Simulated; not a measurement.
## Formation energy and levels of the self-interstitial Li_i (4-fold void) in Li3As (P6_3/mmc)

Wanted: the transition levels of a self-interstitial in Li3As (P6_3/mmc), from a cell of 72 host atoms with 1 Li put in.

Method: place-levels on PBEsol runs: charge-transition levels and formation energies with image-charge correction and potential alignment at the atomic sites.

## (1) Set-up

The cell holds 73 atoms: 55 Li and 18 As. Cell: a = 12.987 Å, b = 12.987 Å, c = 7.729 Å, α = 90.0°, β = 90.0°, γ = 120.0°. It derives from Li3As (space group P6_3/mmc). Nearest the centre at fractional (0.281, 0.281, 0.000): Li73 at 0.00 Å, Li6 at 2.05 Å, Li4 at 2.05 Å, Li34 at 2.05 Å, Li33 at 2.05 Å, Li30 at 2.67 Å, Li12 at 2.67 Å, As8 at 2.74 Å.

Coordinates:

```xyz
73
Lattice="12.9871 0.0000 0.0000 -6.4935 11.2472 0.0000 0.0000 0.0000 7.7292" Properties=species:S:1:pos:R:3 pbc="T T T"
Li    0.0000    0.0000    1.9323
Li    0.0000    0.0000    5.7969
Li    0.0000    2.4994    4.5188
Li    2.1645    1.2497    0.6542
Li    2.1645    1.2497    3.2104
Li    0.0000    2.4994    7.0750
As    0.0000    2.4994    1.9323
As    2.1645    1.2497    5.7969
Li   -2.1645    3.7491    1.9323
Li   -2.1645    3.7491    5.7969
Li   -2.1645    6.2484    4.5188
Li    0.0000    4.9987    0.6542
Li    0.0000    4.9987    3.2104
Li   -2.1645    6.2484    7.0750
As   -2.1645    6.2484    1.9323
As    0.0000    4.9987    5.7969
Li   -4.3290    7.4981    1.9323
Li   -4.3290    7.4981    5.7969
Li   -4.3290    9.9975    4.5188
Li   -2.1645    8.7478    0.6542
Li   -2.1645    8.7478    3.2104
Li   -4.3290    9.9975    7.0750
As   -4.3290    9.9975    1.9323
As   -2.1645    8.7478    5.7969
Li    4.3290    0.0000    1.9323
Li    4.3290    0.0000    5.7969
Li    4.3290    2.4994    4.5188
Li    6.4935    1.2497    0.6542
Li    6.4935    1.2497    3.2104
Li    4.3290    2.4994    7.0750
As    4.3290    2.4994    1.9323
As    6.4935    1.2497    5.7969
Li    2.1645    3.7491    1.9323
Li    2.1645    3.7491    5.7969
Li    2.1645    6.2484    4.5188
Li    4.3290    4.9987    0.6542
Li    4.3290    4.9987    3.2104
Li    2.1645    6.2484    7.0750
As    2.1645    6.2484    1.9323
As    4.3290    4.9987    5.7969
Li    0.0000    7.4981    1.9323
Li    0.0000    7.4981    5.7969
Li    0.0000    9.9975    4.5188
Li    2.1645    8.7478    0.6542
Li    2.1645    8.7478    3.2104
Li    0.0000    9.9975    7.0750
As    0.0000    9.9975    1.9323
As    2.1645    8.7478    5.7969
Li    8.6581    0.0000    1.9323
Li    8.6581    0.0000    5.7969
Li    8.6581    2.4994    4.5188
Li   10.8226    1.2497    0.6542
Li   10.8226    1.2497    3.2104
Li    8.6581    2.4994    7.0750
As    8.6581    2.4994    1.9323
As   10.8226    1.2497    5.7969
Li    6.4935    3.7491    1.9323
Li    6.4935    3.7491    5.7969
Li    6.4935    6.2484    4.5188
Li    8.6581    4.9987    0.6542
Li    8.6581    4.9987    3.2104
Li    6.4935    6.2484    7.0750
As    6.4935    6.2484    1.9323
As    8.6581    4.9987    5.7969
Li    4.3290    7.4981    1.9323
Li    4.3290    7.4981    5.7969
Li    4.3290    9.9975    4.5188
Li    6.4935    8.7478    0.6542
Li    6.4935    8.7478    3.2104
Li    4.3290    9.9975    7.0750
As    4.3290    9.9975    1.9323
As    6.4935    8.7478    5.7969
Li    1.8236    3.1585    0.0000
```

The host's dielectric constants go in as inputs: (7.53, 7.53, 7.64) for the electrons alone, (12.05, 12.05, 12.19) with the ions, computed on the host (DFPT, PBEsol).

The cell's shortest repeat is 7.7 Å.

## (2) Charge states

A transition level is the Fermi level at which two charge states cost the same, so each charge needs its own total energy, at its own relaxed structure.

The atoms start from small random displacements, which break the site symmetry. Forces are taken at one point at (¼, ¼, ¼). The cell holds 1 electron more than the neutral one, with a uniform background that keeps it neutral on the whole.

One of the inputs; charge, spin and start change from state to state.

qm1.relax/input.yaml

```yaml
crystal:
  lattice:
    - [4.32903254, -3.0e-08, 0.0]
    - [-2.16451625, 3.74905217, 0.0]
    - [0.0, 0.0, 7.72919094]
  atoms:
    - { symbol: Li, position: [0.0, 0.0, 0.25] }
    - { symbol: Li, position: [0.0, 0.0, 0.75] }
    - { symbol: Li, position: [0.33333333, 0.66666667, 0.58463474] }
    - { symbol: Li, position: [0.66666667, 0.33333333, 0.08463474] }
    - { symbol: Li, position: [0.66666667, 0.33333333, 0.41536526] }
    - { symbol: Li, position: [0.33333333, 0.66666667, 0.91536526] }
    - { symbol: As, position: [0.33333333, 0.66666667, 0.25] }
    - { symbol: As, position: [0.66666667, 0.33333333, 0.75] }
  supercell: [3, 3, 1]
  defects: [{ interstitial: { symbol: Li, position: [0.28083, 0.28083, 0.0] } }]
total_charge: -1
basis:
  ecutwfc: 420
  xc_grid: 2
hamiltonian:
  xc: pbesol
kpoints:
  mp_grid: { grid: [1, 1, 1], shift: [0.25, 0.25, 0.25] }
scf:
  occupations: { method: fixed }
  max_iter: 60
output:
  forces: true
  charged_corrections:
    epsilon: [7.53, 7.53, 7.64]
    static_epsilon: [12.05, 12.05, 12.19]
relax:
  f_tol: 0.01
  max_steps: 80
  random_displacement: { seed: 9514 }
checkpoint:
  write: "../qm1.relax.run"
  compress: false
  write_wavefunctions: true
  write_every: 100000
```

Command:

```sh
$ dft run input.yaml --threads 4 --pin off --max-ram 6594MiB --backend cpu --events-out ev --progress --plain --runs-dir out
```

The run of this state that the levels use, under PBEsol:

qm1.point/input.yaml

```yaml
crystal:
  checkpoint: "../qm1.relax.run"
  host: checkpoint
total_charge: -1
basis:
  ecutwfc: 420
  xc_grid: 2
hamiltonian:
  xc: pbesol
kpoints:
  mp_grid: { grid: [1, 1, 1], shift: [0.25, 0.25, 0.25] }
scf:
  occupations: { method: fixed }
  max_iter: 60
output:
  forces: true
  eigenvalues: true
  charged_corrections:
    epsilon: [7.53, 7.53, 7.64]
    static_epsilon: [12.05, 12.05, 12.19]
    defect_position: [0.28083, 0.28083, 0.0]
  eigenstates: { localisation: true }
  populations: true
  band_densities: [{ bands: [v1, v1] }, { bands: [c1, c1] }]
  write_density: true
  write_potential: true
  volumetric_format: npy
checkpoint:
  read: "../qm1.relax.run"
  write: "../qm1.point.run"
  compress: false
  write_wavefunctions: false
  write_every: 100000
```

Relaxations under PBEsol at one point at (¼, ¼, ¼); times on 4 threads of Arm Neoverse V2, shared host:

```tsv
charge	moment (μB)	occupations	outcome	steps	largest displacement against the far atoms (Å)	time
−1	0	fixed	converged	10	0.68	1.8 min
0	1	fixed	converged	9	0.68	3.3 min
+1	0	fixed	converged	6	0.68	66 s
```

Single points under PBEsol at one point at (¼, ¼, ¼); times on 4 threads of Arm Neoverse V2, shared host:

```tsv
charge	moment (μB)	occupations	outcome	time
−1	0	fixed	converged	14 s
0	1	fixed	converged	33 s
+1	0	fixed	converged	14 s
```

Distances (Å) from Li73 to the nearest atoms after relaxation with PBEsol:

```tsv
charge	moment (μB)	1.	2.	3.	4.	5.	6.
−1	0	Li 2.44	Li 2.53	Li 2.65	Li 2.65	Li 2.67	Li 2.68
0	1	Li 2.46	Li 2.50	Li 2.66	Li 2.67	Li 2.67	Li 2.68
+1	0	Li 2.47	Li 2.48	Li 2.67	Li 2.68	Li 2.68	Li 2.68
```

## (3) Levels against the band edges, PBEsol

A charged cell interacts with its images and the background, and its potential has another zero than the host's. place-levels removes the first by a point-charge model, screened by the static dielectric constant since the ions have relaxed around the charge, and the second by comparing potentials at atoms far from the defect.

The host is a run of the defect-free crystal in the same cutoffs, grids and k-points, so that basis and sampling errors cancel in part in the differences. The host is run in a cell of 8 atoms on a matching mesh. Its band edges are searched through the zone by a band path, so the gap is smaller than, or equal to, that on the mesh. Chemical potentials are energies per atom of Li (bcc), run with the same functional and cutoff.

levels.point.yaml

```yaml
host:
  run: host.point.run
states: [qm1.point.run, q0_M1.point.run, qp1.point.run]
geometry_from:
  qm1.point.run: qm1.relax.run
  q0_M1.point.run: q0_M1.relax.run
  qp1.point.run: qp1.relax.run
  host.point.run: host.relax.run
chemical_potentials:
  Li:
    energy: -202.99658
    dataset: "<sha256 of the dataset>"
```

Command:

```sh
$ dft place-levels levels.point.yaml -- --threads 4 --pin off --max-ram 6594MiB
```

Numbers of over 12 decimals in the logs are rounded to 6 here.

The log of the run:

```text
[... repeated set-up lines and file paths are left out, and long positions are rounded to six places ...]
(+1/0) 0.621 eV above the valence edge (+1.212 eV without the band-filling correction), in the conduction band; not on the lower envelope
(0/-1) 0.618 eV above the valence edge (+1.477 eV without the band-filling correction), in the conduction band; not on the lower envelope
(+1/-1) 0.619 eV above the valence edge (+1.345 eV without the band-filling correction), in the conduction band: charges between them are lowest nowhere
formation energy of charge +1: -0.422 eV with the Fermi level at the valence edge
formation energy of charge 0: +0.199 eV with the Fermi level at the valence edge
formation energy of charge -1: +0.816 eV with the Fermi level at the valence edge
  edges by pbesol, gap 0.554 eV; the host is sampled to repeats of 15.11 Å
  the defect's cells are sampled to repeats of 15.11 Å, like sampling
  charge +1: -97856.2089 eV with its correction of +0.195 eV, at epsilon [12.05, 12.05, 12.19], aligned at sites: +0.0432 eV, mean over 56 atomic sites at or beyond 3.86 Å from the defect at [0.2808, 0.2808, 0.0000], with -0.001164 for the charge's moments [...]
  charge 0: +0.000 eV for its dipole among its images, +0.001 omitted
  charge -1: -97844.6543 eV with its correction of +0.050 eV, at epsilon [12.05, 12.05, 12.19], aligned at sites: +0.1019 eV, mean over 56 atomic sites at or beyond 3.86 Å from the defect at [0.2808, 0.2808, 0.0000], with +0.000000 for the charge's moments [...]
  of states[2] (qp1.point.run): how wide its charge is, is not read beside other atoms or cores, and a band state would take no correction. [...]
  of states[1] (q0_M1.point.run): a band-filling correction moves a carrier to the host's band edge, which changes its energy by -0.592 eV; its displacements don't fall off away from the defect: farther atoms stand 0.042 Å off the host's places. [...]
  of states[0] (qm1.point.run): how wide its charge is, is not read beside other atoms or cores, and a band state would take no correction. [...]
```

The job ended after 0.19 s (4 threads of Arm Neoverse V2, shared host).

Levels between the charges placed, in eV above the valence top:

```tsv
	gap (eV)	(+1/0)	(0/−1)
PBEsol	0.55	0.62	0.62
```

Corrections by state:

```tsv
charge	moment (μB)	image terms and alignment (eV)	band filling (eV)	ε used	over the lowest of its charge, as the program ranks them, band filling apart (eV)
+1	0.0	0.195	-	principal values (12.05, 12.05, 12.19)	0.000
0	1.0	0.000	-0.592	-	0.000
−1	0.0	0.050	-1.451	principal values (12.05, 12.05, 12.19)	0.000
```

From the program's caveats on the states, each cut to its opening words:

- charge +1, −1: how wide its charge is, is not read beside other atoms or cores, and a band state would take no correction
- charge +1: its displacements don't fall off away from the defect: farther atoms stand 0.035 Å off the host's places
- charge 0 (1 μB): a band-filling correction moves a carrier to the host's band edge, which changes its energy by -0.592 eV
- charge 0 (1 μB): its displacements don't fall off away from the defect: farther atoms stand 0.042 Å off the host's places
- charge 0 (1 μB): flagged: stability check not made
- charge −1: a band-filling correction moves a carrier to the host's band edge, which changes its energy by -1.451 eV
- charge −1: its alignment with the host at atomic sites is doubtful: the mean over the far sites moves by -0.0669 eV from their farther parts to their nearer, more than [...]

The host's formation energy from the elements is -0.724 eV per atom; it sets how far the chemical potentials can move.

Formation energies (eV), As-rich (Δμ(As) = 0.00 eV, Δμ(Li) = -0.97 eV):

```tsv
charge	Fermi level at the valence top	at the conduction bottom
+1	0.54	1.10
0	1.16	1.16
−1	1.78	1.23
```

Formation energies (eV), Li-rich (Δμ(Li) = 0.00 eV, Δμ(As) = -2.90 eV):

```tsv
charge	Fermi level at the valence top	at the conduction bottom
+1	-0.42	0.13
0	0.20	0.20
−1	0.82	0.26
```

## (4) Another choice

The levels are placed again with one choice changed, to see how much they rest on it.

levels.try1.yaml is levels.point.yaml with these lines changed:

```diff
+epsilon: 1.0001
+static_epsilon: 1.0001
```

Command:

```sh
$ dft place-levels levels.try1.yaml -- --threads 4 --pin off --max-ram 6594MiB
```

The log of the run:

```text
(+1/0) 0.075 eV above the valence edge, 0.479 eV under the conduction edge
[...]
formation energy of charge +1: +0.715 eV with the Fermi level at the valence edge
formation energy of charge 0: +0.790 eV with the Fermi level at the valence edge
formation energy of charge -1: +1.419 eV with the Fermi level at the valence edge
  edges by pbesol, gap 0.554 eV; the host is sampled to repeats of 15.11 Å
[... the lines on each state left out ...]
```

It took 0.18 s on 4 threads of Arm Neoverse V2, shared host.

The change: no screening of the image charge.

Levels in eV above the valence top; the changed ones are not the defect's:

```tsv
	gap (eV)	(+1/0)	(0/−1)
changed	0.55	0.08	0.63
as set up	0.55	0.62	0.62
```

The largest shift is 0.55 eV, band-filling terms included.

## (5) Outcome

```
gap of the host                                                          : 0.55 eV (PBEsol)
level (plus 1/0)                                                         : 0.62 eV above the valence top, past the conduction bottom, not a change between lowest states (1.21 eV above the valence top without the band-filling term)
level (0/minus 1)                                                        : 0.62 eV above the valence top, past the conduction bottom, not a change between lowest states (1.48 eV above the valence top without the band-filling term)
lowest of the charges placed, just above the valence top (0.02 eV)       : +1
lowest of the charges placed, just below the conduction bottom (0.02 eV) : +1
lowest formation energy at mid-gap of the charges run, As-rich           : 0.82 eV
lowest formation energy at mid-gap of the charges run, Li-rich           : -0.14 eV
```

What this shows: Of the charges placed (−1, 0 and +1), +1 is the lowest from 0.02 eV above the valence top to 0.02 eV below the conduction bottom, a gap of 0.55 eV. Charges above +1 were not placed, so these runs say nothing of levels that involve them. States placed: +1 at 0 μB; 0 at 1 μB; −1 at 0 μB. Other spin states or structures, where not listed, weren't placed. The program finds carriers beyond a band edge of the host and adds a band-filling term at charge −1 (-1.45 eV) and 0 (-0.59 eV); steps to such a charge show no bound level, and a defect level inside a band would be read the same way. The program doubts the alignment of potentials for at least one state, a sign that the cell is small. Limits: one k-point off the zone centre stands for the whole zone; the images are only 7.7 Å apart; PBEsol makes the gap too small and tends to spread out bound carriers.

[Logs are printed without paths, hosts, clocks, repeated set-up lines and the standing remarks that a program may print on its own settings, such as how far it seeks lower states.]

[Hosts, paths, dates, database ids (printed as entryN), source tags and the programs' standing remarks are cut or masked in the printed files.]

[Where a table of states has a column of steps, it counts the stored structures, which are thinned; the runs took as many ionic steps or more.]

[A defect's name tells the site on which it was built; relaxed atoms can leave that site.]

[For some hosts the program warned that the k-mesh of the response run may be too coarse for force constants and the static dielectric constant; such warnings are not shown here.]
